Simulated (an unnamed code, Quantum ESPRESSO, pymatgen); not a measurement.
# Which functional reproduces the cell of YSF?, part 2 of 2

The experiment: a structure determination of YSF (Acta Crystallographica B (24,1968-38,1982) 29 1567 1973; from the Crystallography Open Database) gives coordinates of symmetry P6_3/mmc and, in the standard setting, a = 4.0620 Å, c = 16.6930 Å; the temperature isn't stated. Of 1 other database entry left by a screen for date, conditions and known doubts (one for each paper, copies merged, outliers from papers on other subjects dropped), 1 agrees within 0.3 % on the edges; its volume differs by -0.7 %. The runs start from another database entry of the same phase, one of these (a = 4.0513 Å, c = 16.6700 Å). The calculations give a static lattice, without the thermal and zero-point expansion that the measured cell holds, so a cell somewhat smaller than measured can be the better one. How near does each level of theory come, and at what cost?

Plane-wave DFT relaxations.

So far, conv a (Å): step 2 (PBEsol, the base run) 4.01.

## Step 4: LDA

Level of this step: DFT, LDA, plane waves, PAW files of the set soft_1, scalar-relativistic, no spin, cell and ions relaxed at zero pressure, no thermal or zero-point expansion; PAW set soft_1 (unnamed code).

The local density approximation comes next; it usually gives cells that are too small.

Contents of input.yaml:

```yaml
crystal:
  lattice:
    - [4.0513, 0.0, 0.0]
    - [-2.02565, 3.5085287184, 0.0]
    - [0.0, 0.0, 16.67]
  atoms:
    - { symbol: "Y", position: [0.3333333333, 0.6666666667, 0.25] }
    - { symbol: "Y", position: [0.6666666667, 0.3333333333, 0.75] }
    - { symbol: "Y", position: [0.0, 0.0, 0.0] }
    - { symbol: "Y", position: [0.0, 0.0, 0.5] }
    - { symbol: S, position: [0.3333333333, 0.6666666667, 0.08523] }
    - { symbol: S, position: [0.6666666667, 0.3333333333, 0.58523] }
    - { symbol: S, position: [0.3333333333, 0.6666666667, 0.41477] }
    - { symbol: S, position: [0.6666666667, 0.3333333333, 0.91477] }
    - { symbol: F, position: [0.3333333333, 0.6666666667, 0.75] }
    - { symbol: F, position: [0.6666666667, 0.3333333333, 0.25] }
    - { symbol: F, position: [0.0, 0.0, 0.25] }
    - { symbol: F, position: [0.0, 0.0, 0.75] }
kpoints:
  mp_grid: { grid: [8, 8, 2] }
scf:
  occupations: { method: fermi_dirac, width: 0.05 }
hamiltonian:
  xc: lda
  pseudopotentials: { kind: paw, paw: { folder: soft_1 }, xc_functional: pbe }
relax:
  f_tol: 0.01
  max_steps: 60
  cell: { stress_tol: 0.02 }
output:
  forces: true
  stress: true
```

Run with:

```console
> dft run input.yaml --threads 4 --pin off --max-ram 8192MiB --backend cpu --events-out ev --progress --plain --runs-dir out
```

Numbers of over 12 decimals in the logs are rounded to 6 here.

The program printed:

```text
[...]
Crystal: 12 atoms, lattice volume = 236.949 Å³
Basis set: ecut = 420 eV, 4591 PW (Γ)
Bands: 60, of which v1, the nominal top of the filled ones, is band 48 counted from 1 (47 counted from 0)
Symmetry: 24 space group operations
[...]
k-points: 20 of 128
[...]
- { symbol: Y, position: [0, 0, 0.5] }
    - { symbol: S, position: [0.333333, 0.666667, 0.086271] }
    - { symbol: S, position: [0.666667, 0.333333, 0.586271] }
    - { symbol: S, position: [0.333333, 0.666667, 0.413729] }
    - { symbol: S, position: [0.666667, 0.333333, 0.913729] }
    - { symbol: F, position: [0.333333, 0.666667, 0.750000] }
    - { symbol: F, position: [0.666667, 0.333333, 0.25] }
    - { symbol: F, position: [0, 0, 0.25] }
    - { symbol: F, position: [0, 0, 0.750000] }
[key lines of the parts left out:]
SCF converged after 6 iterations
Free energy (F): -21660.861933 eV
Fermi energy:    8.060125 eV
P = ⅓ Tr σ = -0.0021 GPa (-0.021 kbar)
```

Elapsed: 30 s, on 4 threads of Intel Xeon Platinum 8259CL at 2.50GHz (Skylake/Cascade Lake), shared host; peak memory 0.8 GiB.

Conventional cell: a = 3.9650 Å (-2.39 %), c = 16.5141 Å (-1.07 %); volume 18.737 Å³ an atom.

LDA: volume error -5.7 %, against -2.9 % for PBEsol; the edges move by 1.11 % at most.

## Step 5: PBEsol (QE, GBRV)

PBEsol is run once more in Quantum ESPRESSO, as an independent check.

Contents of pw.in:

```
&control
  calculation = 'vc-relax'
  pseudo_dir = './'
  outdir = './tmp'
  disk_io = 'none'
  tstress = .true.
  tprnfor = .true.
  forc_conv_thr = 3.89e-04
  etot_conv_thr = 1.0e-4
  nstep = 60
/
&system
  ibrav = 0
  nat = 12
  ntyp = 3
  ecutwfc = 40
  ecutrho = 240
  occupations = 'smearing'
  smearing = 'fd'
  degauss = 0.00367
/
&electrons
  conv_thr = 6.0e-08
  mixing_beta = 0.4
  electron_maxstep = 120
/
&ions
/
&cell
  press_conv_thr = 0.15
/
ATOMIC_SPECIES
  Y 88.906 y_pbesol_v1.4.uspp.F.UPF
  S 32.060 s_pbesol_v1.4.uspp.F.UPF
  F 18.998 f_pbesol_v1.4.uspp.F.UPF
CELL_PARAMETERS angstrom
  4.05130000 0.00000000 0.00000000
  -2.02565000 3.50852872 0.00000000
  0.00000000 0.00000000 16.67000000
ATOMIC_POSITIONS crystal
  Y 0.33333333 0.66666667 0.25000000
  Y 0.66666667 0.33333333 0.75000000
  Y 0.00000000 0.00000000 0.00000000
  Y 0.00000000 0.00000000 0.50000000
  S 0.33333333 0.66666667 0.08523000
  S 0.66666667 0.33333333 0.58523000
  S 0.33333333 0.66666667 0.41477000
  S 0.66666667 0.33333333 0.91477000
  F 0.33333333 0.66666667 0.75000000
  F 0.66666667 0.33333333 0.25000000
  F 0.00000000 0.00000000 0.25000000
  F 0.00000000 0.00000000 0.75000000
K_POINTS automatic
  8 8 2 0 0 0
```

Run with:

```console
> OMP_NUM_THREADS=1 mpirun -n 4 pw.x -nk 4 -in pw.in > pw.x.log
```

The program printed:

```text
Program PWSCF v.7.5 starts

     This program is part of the open-source Quantum ESPRESSO suite
     for quantum simulation of materials; please cite
         "P. Giannozzi et al., J. Phys.:Condens. Matter 21 395502 (2009);
         "P. Giannozzi et al., J. Phys.:Condens. Matter 29 465901 (2017);
         "P. Giannozzi et al., J. Chem. Phys. 152 154105 (2020);
          URL
     in publications or presentations arising from this work. More details at

[...]
-0.00000000  -0.00000309  -0.00000000           -0.00       -0.45       -0.00
  -0.00000000  -0.00000000  -0.00000173           -0.00       -0.00       -0.25

     Message from routine punch:
     Nothing written, as per user request (disk_io='none')

     [... timings left out ...]
=------------------------------------------------------------------------------=
   JOB DONE.
=------------------------------------------------------------------------------=
[key lines of the parts left out:]
!    total energy              =    -662.74072402 Ry
the Fermi energy is     8.0616 ev
convergence has been achieved in  13 iterations
```

Conventional cell: a = 4.0069 Å (-1.36 %), c = 16.6218 Å (-0.43 %); volume 19.260 Å³ an atom.

PBEsol (QE, GBRV): volume error -3.1 %, against -2.9 % for PBEsol; the edges move by 0.11 % at most.

## Step 6: PBEsol-D3(BJ)

A dispersion term is added to PBEsol, to see how much it pulls the cell in.

input.yaml, as its differences from that of step 4:

```diff
@@ -23,4 +23,5 @@
 hamiltonian:
-  xc: lda
+  xc: pbesol
   pseudopotentials: { kind: paw, paw: { folder: soft_1 }, xc_functional: pbe }
+  dispersion: d3bj
 relax:
```

Run with:

```console
> dft run input.yaml --threads 4 --pin off --max-ram 8192MiB --backend cpu --events-out ev --progress --plain --runs-dir out
```

The program printed:

```text
[...]
Crystal: 12 atoms, lattice volume = 236.949 Å³
Basis set: ecut = 420 eV, 4591 PW (Γ), exchange–correlation on 60×60×240 points (8 copies of the dense FFT grid, shifted against one another)
Bands: 60, of which v1, the nominal top of the filled ones, is band 48 counted from 1 (47 counted from 0)
Symmetry: 24 space group operations
[...]
k-points: 20 of 128
[...]
- { symbol: Y, position: [0, 0, 0.5] }
    - { symbol: S, position: [0.333333, 0.666667, 0.086033] }
    - { symbol: S, position: [0.666667, 0.333333, 0.586033] }
    - { symbol: S, position: [0.333333, 0.666667, 0.413967] }
    - { symbol: S, position: [0.666667, 0.333333, 0.913967] }
    - { symbol: F, position: [0.333333, 0.666667, 0.750000] }
    - { symbol: F, position: [0.666667, 0.333333, 0.25] }
    - { symbol: F, position: [0, 0, 0.25] }
    - { symbol: F, position: [0, 0, 0.750000] }
[key lines of the parts left out:]
SCF converged after 6 iterations
Free energy (F): -21949.353111 eV
Fermi energy:    8.144236 eV
P = ⅓ Tr σ = -0.0009 GPa (-0.009 kbar)
```

Elapsed: 38 s, on 4 threads; peak memory 0.85 GiB; 2.4 min of CPU time.

Conventional cell: a = 3.9848 Å (-1.90 %), c = 16.4967 Å (-1.18 %); volume 18.904 Å³ an atom.

PBEsol-D3(BJ): volume error -4.9 %, against -2.9 % for PBEsol; the edges move by 0.86 % at most.

## Step 7: Side by side

| run | Δa (%) | Δc (%) | c/a | ΔV (%) | largest atom shift from the start (Å) | wall time |
| --- | --- | --- | --- | --- | --- | --- |
| PBEsol | -1.29 | -0.32 | 4.1500 | -2.9 | 0.011 | 29 s |
| LDA | -2.39 | -1.07 | 4.1650 | -5.7 | 0.017 | 30 s |
| PBEsol (QE, GBRV) | -1.36 | -0.43 | 4.1482 | -3.1 | 0.011 | – |
| PBEsol-D3(BJ) | -1.90 | -1.18 | 4.1399 | -4.9 | 0.013 | 38 s |

The measured c/a is 4.1096. Shifts are changes of fractional coordinates times the final cell. The unnamed code times are on 4 threads of Intel Xeon Platinum 8259CL at 2.50GHz (Skylake/Cascade Lake), shared host.

## Step 8: Summary of results

```
measured volume                            : 19.878 Å³ an atom
range over the levels shown, base settings : -5.7 to -2.9 %
a, PBEsol                                  : 4.0096 Å (measured 4.0620 Å)
c, PBEsol                                  : 16.6396 Å (measured 16.6930 Å)
```

In words: Among the levels shown here at base settings, second runs of a level in another program or with other potentials apart, nearest the measured volume is PBEsol (-2.9 %) and furthest LDA (-5.7 %). Thermal and zero-point motion add to the measured volume, from a few tenths of a percent in stiff or open networks to a few percent in soft salts, soft metals and crystals of the lightest elements, and a static lattice lacks it, so the fair target lies somewhat below the measured value, by an amount that wasn't calculated. The other entries differ from the reference by up to 0.7 % in volume. The order among levels that lie close together is therefore not settled, and convergence was looked at for the base level at most. PBEsol adds 2.9 points of volume to LDA, and both lie below the measurement. Dispersion changes the volume by -2.0 points in PBEsol-D3(BJ). PBEsol (QE, GBRV) lands -0.2 points from the PBEsol run in the unnamed code; its own cutoff and mesh weren't tested. No denser mesh or higher cutoff was run at the base level, so convergence in that isn't shown. Among the unnamed-code levels shown, wall times run from 29 s (PBEsol) to 38 s (PBEsol-D3(BJ)); they depend on the number of relaxation steps and on a shared host as well as on the functional. The series held 1 more run that this account leaves out. A further level at base settings is among them, so «nearest», «furthest» and the ranges hold for the levels shown alone. 1 further run with a known fault of the program or a mislabelled level is not counted.

[Logs are printed without paths, hosts, clocks, repeated set-up lines and the standing remarks that a program may print on its own settings, such as how far it seeks lower states.]

[Hosts, paths, dates, database ids (printed as entryN), source tags and the programs' standing remarks are cut or masked in the printed files.]

[Quantum ESPRESSO's closing line is left out.]
